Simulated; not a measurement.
# NaTcO4: what the settings do to the optical spectrum

How far do the settings move the optical read-outs of NaTcO4?

Program: an electronic-structure code. Level of theory: DFT, PBE, plane-wave PAW, default files, scalar-relativistic, independent-particle optical response without local fields. Results are calculated unless marked as measured.

Report form: the programs' logs are mostly left out.

## Step 1: Starting point

It takes space group I4_1/a (No. 88, tetragonal). Conventional cell: a = 5.295 Å, b = 5.295 Å, c = 11.747 Å, α = 90.00°, β = 90.00°, γ = 90.00°. Nearest to Tc lie 4 O at 1.72 Å. Na has 8 O at 2.51 to 2.60 Å nearest. Nearest to O lie 1 Tc at 1.72 Å and 2 Na at 2.51 to 2.60 Å. Farther neighbours and most contacts between anions are not listed.

Coordinates:

```cif
data_structure
_symmetry_space_group_name_H-M 'P 1'
_symmetry_Int_Tables_number 1
_cell_length_a 6.9652
_cell_length_b 6.9652
_cell_length_c 6.9652
_cell_angle_alpha 135.324
_cell_angle_beta 135.324
_cell_angle_gamma 65.027
_cell_volume 164.64
loop_
_atom_site_label
_atom_site_type_symbol
_atom_site_fract_x
_atom_site_fract_y
_atom_site_fract_z
_atom_site_occupancy
Tc1 Tc 0.50000 0.50000 0.00000 1
Tc2 Tc 0.25000 0.75000 0.50000 1
Na3 Na 0.00000 0.00000 0.00000 1
Na4 Na 0.75000 0.25000 0.50000 1
O5 O 0.56803 0.96157 0.86484 1
O6 O 0.45319 0.81803 0.10646 1
O7 O 0.09673 0.70319 0.13516 1
O8 O 0.71157 0.34673 0.89354 1
O9 O 0.18197 0.28843 0.63516 1
O10 O 0.29681 0.43197 0.39354 1
O11 O 0.65327 0.54681 0.36484 1
O12 O 0.03843 0.90327 0.60646 1
```

## Step 2: Spectrum

With the density converged, the vertical transitions are summed over the zone.

input.yaml reads:

```yaml
crystal:
  lattice:
    - [-2.64725, 2.64725, 5.8735]
    - [2.64725, -2.64725, 5.8735]
    - [2.64725, 2.64725, -5.8735]
  atoms:
    - { symbol: Tc, position: [0.5, 0.5, 0.0] }
    - { symbol: Tc, position: [0.25, 0.75, 0.5] }
    - { symbol: Na, position: [0.0, 0.0, 0.0] }
    - { symbol: Na, position: [0.75, 0.25, 0.5] }
    - { symbol: O, position: [0.56803, 0.96157, 0.86484] }
    - { symbol: O, position: [0.45319, 0.81803, 0.10646] }
    - { symbol: O, position: [0.09673, 0.70319, 0.13516] }
    - { symbol: O, position: [0.71157, 0.34673, 0.89354] }
    - { symbol: O, position: [0.18197, 0.28843, 0.63516] }
    - { symbol: O, position: [0.29681, 0.43197, 0.39354] }
    - { symbol: O, position: [0.65327, 0.54681, 0.36484] }
    - { symbol: O, position: [0.03843, 0.90327, 0.60646] }
kpoints:
  mp_grid: { grid: [6, 6, 6] }
scf:
  occupations: { method: fixed }
hamiltonian:
  xc: pbe
  pseudopotentials: { kind: paw }
output:
  optics:
    e_range: [0, 14]
    de: 0.05
    sigma: 0.1
    nscf_kmesh: { grid: [6, 6, 6] }
    bands: { spectra_wanted_up_to: 14 }
```

Launch:

```bash
dft run input.yaml --threads 4 --pin off --max-ram 8192MiB --backend cpu --events-out ev --progress --plain --runs-dir out
```

Elapsed: 87 s, on 4 threads of AMD EPYC 7R13 (Zen 3), shared host; peak memory 2.5 GiB.

Read-outs, printed or worked out from the files:

* electronic dielectric constant ε∞, mean over x, y and z (by symmetry where fewer were run): 5.087
* absorption onset, first axis (α over 10⁴ cm⁻¹, or the direct gap if that lies higher): 3.159 eV
* main peak of Im epsilon, first axis: 3.768 eV
* centre of weight of the strongest loss peak in the window: 8.766 eV
* photocurrent from vertical transitions in a film 500 nm thick on a perfect mirror (two passes), AM1.5G, no front reflection, all carriers collected: 1.330 mA/cm²
* least direct gap on the mesh: 2.889 eV
* bands summed: 97
* spectra valid up to: 23.84 eV
* program's estimate of the k-sum error in Im epsilon: 0.16 %
* electrons in the f-sum: 43.63

The Im ε has structure finer than the step of the table below, so its rows give means over 0.5 eV, whole bins alone (the curve runs from 0 to 14 eV). Peaks (eV: height): E ∥ x or y 3.75: 11.4, 7.45: 8.74, 9.50: 3.43; E ∥ z 3.50: 9.12, 5.90: 4.72, 7.65: 6.60, 9.35: 4.09.

The Im ε by photon energy; means over each step:

| photon energy (eV) | E ∥ x or y | E ∥ z |
| --- | --- | --- |
| 2.5 | 0 | 0 |
| 3.0 | 0.107 | 0.281 |
| 3.5 | 4.92 | 7.54 |
| 4.0 | 9.03 | 6.85 |
| 4.5 | 5.07 | 4.36 |
| 5.0 | 2.16 | 1.94 |
| 5.5 | 2.34 | 2.78 |
| 6.0 | 3.41 | 4.10 |
| 6.5 | 4.37 | 3.58 |
| 7.0 | 6.57 | 4.46 |
| 7.5 | 7.83 | 5.61 |
| 8.0 | 5.13 | 4.86 |
| 8.5 | 1.03 | 2.25 |
| 9.0 | 1.16 | 1.85 |
| 9.5 | 3.02 | 3.54 |
| 10.0 | 2.69 | 2.25 |
| 10.5 | 1.56 | 1.59 |
| 11.0 | 0.735 | 1.05 |
| 11.5 | 0.793 | 0.948 |
| 12.0 | 0.906 | 1.03 |
| 12.5 | 0.968 | 1.04 |
| 13.0 | 1.01 | 0.917 |
| 13.5 | 0.988 | 0.905 |

## Step 3: Functional LDA

Another local or semilocal functional on the same cell shows how much of the result is the choice of functional.

This step: DFT, LDA, plane-wave PAW, default files, scalar-relativistic, independent-particle optical response without local fields.

Edit input.yaml of step 2 so:

```diff
@@ -23,3 +23,3 @@
 hamiltonian:
-  xc: pbe
+  xc: lda
   pseudopotentials: { kind: paw }
```

Run time: 86 s. Hardware: 4 threads; peak memory 2.6 GiB.

Read-outs, printed or worked out from the files:

- electronic dielectric constant ε∞, mean over x, y and z (by symmetry where fewer were run): 5.191
- absorption onset, first axis (α over 10⁴ cm⁻¹, or the direct gap if that lies higher): 3.114 eV
- main peak of Im epsilon, first axis: 3.750 eV
- centre of weight of the strongest loss peak in the window: 8.717 eV
- photocurrent from vertical transitions in a film 500 nm thick on a perfect mirror (two passes), AM1.5G, no front reflection, all carriers collected: 1.505 mA/cm²
- least direct gap on the mesh: 2.834 eV
- spectra valid up to: 23.49 eV
- program's estimate of the k-sum error in Im epsilon: 0.14 %
- electrons in the f-sum: 43.71

The runs together, line E ∥ x or y. The Im ε, E ∥ x or y by photon energy; read off at these points:

| photon energy (eV) | base run | functional LDA |
| --- | --- | --- |
| 2.50 | 0 | 0 |
| 3.00 | 0.0162 | 0.0299 |
| 3.50 | 3.81 | 4.18 |
| 3.75 | 11.4 | 11.5 |
| 4.00 | 8.73 | 8.48 |
| 4.50 | 5.89 | 5.62 |
| 5.00 | 1.88 | 1.78 |
| 5.50 | 2.19 | 2.80 |
| 6.00 | 3.27 | 3.69 |
| 6.50 | 4.00 | 4.67 |
| 7.00 | 6.99 | 6.87 |
| 7.50 | 8.73 | 8.45 |
| 8.00 | 5.58 | 5.23 |
| 8.50 | 0.730 | 0.808 |
| 9.00 | 1.01 | 1.58 |
| 9.50 | 3.43 | 3.17 |
| 10.00 | 2.76 | 2.45 |
| 10.50 | 1.61 | 1.49 |
| 11.00 | 0.679 | 0.795 |
| 11.50 | 0.807 | 0.941 |
| 12.00 | 0.917 | 0.990 |
| 12.50 | 0.964 | 1.07 |
| 13.00 | 1.01 | 1.03 |
| 13.50 | 0.981 | 1.07 |
| 14.00 | 1.03 | 1.12 |

ε∞ goes from 5.09 to 5.19, the least direct gap goes from 2.89 to 2.83 eV, the onset goes from 3.16 to 3.11 eV and the main peak goes from 3.77 to 3.75 eV, at about the same cost.

## Step 4: Functional r2SCAN

Against step 2, at the same geometry, the functional changes.

One rung up from the GGA: a meta-GGA.

This step: DFT, r2SCAN, plane-wave PAW, default files, scalar-relativistic, independent-particle optical response without local fields.

Edit input.yaml of step 3 so:

```diff
@@ -23,3 +23,3 @@
 hamiltonian:
-  xc: lda
+  xc: r2scan
   pseudopotentials: { kind: paw }
```

Total energies of two functionals don't compare.

Wall time 2.3 min (4 threads); peak memory 3 GiB.

Read-outs, printed or worked out from the files:

```
electronic dielectric constant ε∞, mean over x, y and z (by symmetry where fewer were run)                                                          : 4.739
absorption onset, first axis (α over 10⁴ cm⁻¹, or the direct gap if that lies higher)                                                               : 3.430 eV
main peak of Im epsilon, first axis                                                                                                                 : 4.044 eV
centre of weight of the strongest loss peak in the window                                                                                           : 9.218 eV
photocurrent from vertical transitions in a film 500 nm thick on a perfect mirror (two passes), AM1.5G, no front reflection, all carriers collected : 0.6226 mA/cm²
least direct gap on the mesh                                                                                                                        : 3.163 eV
bands summed                                                                                                                                        : 96
spectra valid up to                                                                                                                                 : 24.91 eV
program's estimate of the k-sum error in Im epsilon                                                                                                 : 0.17 %
electrons in the f-sum                                                                                                                              : 44.69
```

The runs together, line E ∥ x or y. The Im ε, E ∥ x or y by photon energy; read off at these points:

| photon energy (eV) | base run | functional r2SCAN |
| --- | --- | --- |
| 2.50 | 0 | 0 |
| 3.00 | 0.0162 | 1.9e-5 |
| 3.50 | 3.81 | 0.520 |
| 3.75 | 11.4 | 3.28 |
| 4.00 | 8.73 | 10.4 |
| 4.50 | 5.89 | 6.73 |
| 5.00 | 1.88 | 2.89 |
| 5.50 | 2.19 | 2.05 |
| 6.00 | 3.27 | 2.30 |
| 6.50 | 4.00 | 3.13 |
| 7.00 | 6.99 | 4.10 |
| 7.50 | 8.73 | 6.55 |
| 7.85 | 5.78 | 8.44 |
| 8.00 | 5.58 | 7.82 |
| 8.50 | 0.730 | 5.05 |
| 9.00 | 1.01 | 0.443 |
| 9.50 | 3.43 | 0.950 |
| 10.00 | 2.76 | 3.16 |
| 10.50 | 1.61 | 2.90 |
| 11.00 | 0.679 | 1.66 |
| 11.50 | 0.807 | 0.649 |
| 12.00 | 0.917 | 0.662 |
| 12.50 | 0.964 | 0.880 |
| 13.00 | 1.01 | 0.840 |
| 13.50 | 0.981 | 0.964 |
| 14.00 | 1.03 | 0.959 |

ε∞ goes from 5.09 to 4.74, the least direct gap goes from 2.89 to 3.16 eV, the onset goes from 3.16 to 3.43 eV and the main peak goes from 3.77 to 4.04 eV, at 1.6 times the base run's time.

## Step 5: Static response with local fields, r2SCAN

Perturbation theory gives the static response with local fields and the functional's kernel, and it needs no empty bands.

This step: DFT, r2SCAN, plane-wave PAW, default files, scalar-relativistic, static field response by perturbation theory with local fields.

Edit input.yaml of step 4 so:

```diff
@@ -25,8 +25,2 @@
   pseudopotentials: { kind: paw }
-output:
-  optics:
-    e_range: [0, 14]
-    de: 0.05
-    sigma: 0.1
-    nscf_kmesh: { grid: [6, 6, 6] }
-    bands: { spectra_wanted_up_to: 14 }
+dielectric: {}
```

Run time: 8.9 min. Hardware: 4 threads; peak memory 6.7 GiB; 35 min of CPU time.

Read-outs, printed or worked out from the files:

* electronic dielectric constant ε∞, mean over x, y and z (by symmetry where fewer were run): 3.052

ε∞ with local fields:

```
2.97 0.00 0.00
0.00 2.97 0.00
0.00 0.00 3.21
```

Diagonal elements. Born, by row:

| atom | Z*xx (e) | Z*yy (e) | Z*zz (e) |
| --- | --- | --- | --- |
| Tc1 | 3.248 | 3.248 | 4.073 |
| Tc2 | 3.248 | 3.248 | 4.073 |
| Na3 | 1.409 | 1.409 | 1.263 |
| Na4 | 1.409 | 1.409 | 1.263 |
| O5 | -0.923 | -1.405 | -1.334 |
| O6 | -1.405 | -0.923 | -1.334 |
| O7 | -0.923 | -1.405 | -1.334 |
| O8 | -1.405 | -0.923 | -1.334 |
| O9 | -0.923 | -1.405 | -1.334 |
| O10 | -1.405 | -0.923 | -1.334 |
| O11 | -0.923 | -1.405 | -1.334 |
| O12 | -1.405 | -0.923 | -1.334 |

The principal values of the ε∞ with local fields are 2.97, 2.97 and 3.21.

## Step 6: Runs side by side

Missteps, static runs and runs along another axis are left out of this table.

Times are for 4 threads of AMD EPYC 7R13 (Zen 3), shared host. The series side by side:

| no. | run | electronic dielectric constant ε∞, mean over x, y and z (by symmetry where fewer were run) | least direct gap on the mesh (eV) | absorption onset, first axis (α over 10⁴ cm⁻¹, or the direct gap if that lies higher) (eV) | main peak of Im epsilon, first axis (eV) | time | memory (GiB) |
| --- | --- | --- | --- | --- | --- | --- | --- |
| 1 | spectrum | 5.087 | 2.889 | 3.159 | 3.768 | 87 s | 2.5 |
| 2 | functional LDA | 5.191 | 2.834 | 3.114 | 3.750 | 86 s | 2.6 |
| 3 | functional r2SCAN | 4.739 | 3.163 | 3.430 | 4.044 | 2.3 min | 3.0 |

## Step 7: Results

- electronic dielectric constant ε∞, mean over x, y and z (by symmetry where fewer were run) (independent particles): 5.09
- absorption onset, first axis (α over 10⁴ cm⁻¹, or the direct gap if that lies higher): 3.16 eV
- main peak of Im epsilon, first axis: 3.77 eV
- centre of weight of the strongest loss peak in the window, first axis: 8.77 eV
- photocurrent from vertical transitions in a film 500 nm thick on a perfect mirror (two passes), AM1.5G, no front reflection, all carriers collected: 1.33 mA/cm²
- electronic dielectric constant ε∞, mean over x, y and z (by symmetry where fewer were run) (static response with local fields, r2SCAN): 3.05

**Reading.** ε∞ moves most in “functional r2SCAN” (-7 %) and “functional LDA” (+2 %). The absorption coefficient passes 10⁴ cm⁻¹ at 3.16 eV, inside the visible range. Across the runs of step 6 the electronic dielectric constant ε∞, mean over x, y and z (by symmetry where fewer were run) runs from 4.74 (functional r2SCAN) to 5.19 (functional LDA), while the wall time spans a factor of 1.6. In the base spectrum excitons and phonon-assisted transitions are missing, and so are local fields; PBE gaps are as a rule too small, which pulls the onset down and ε∞ up. In the base run ε includes the program's bounded estimate of what the bands above those summed add.

[Logs are printed without paths, hosts, clocks, repeated set-up lines and the standing remarks that a program may print on its own settings, such as how far it seeks lower states.]

[Hosts, paths, dates, database ids (printed as entryN), source tags and the programs' standing remarks are cut or masked in the printed files.]
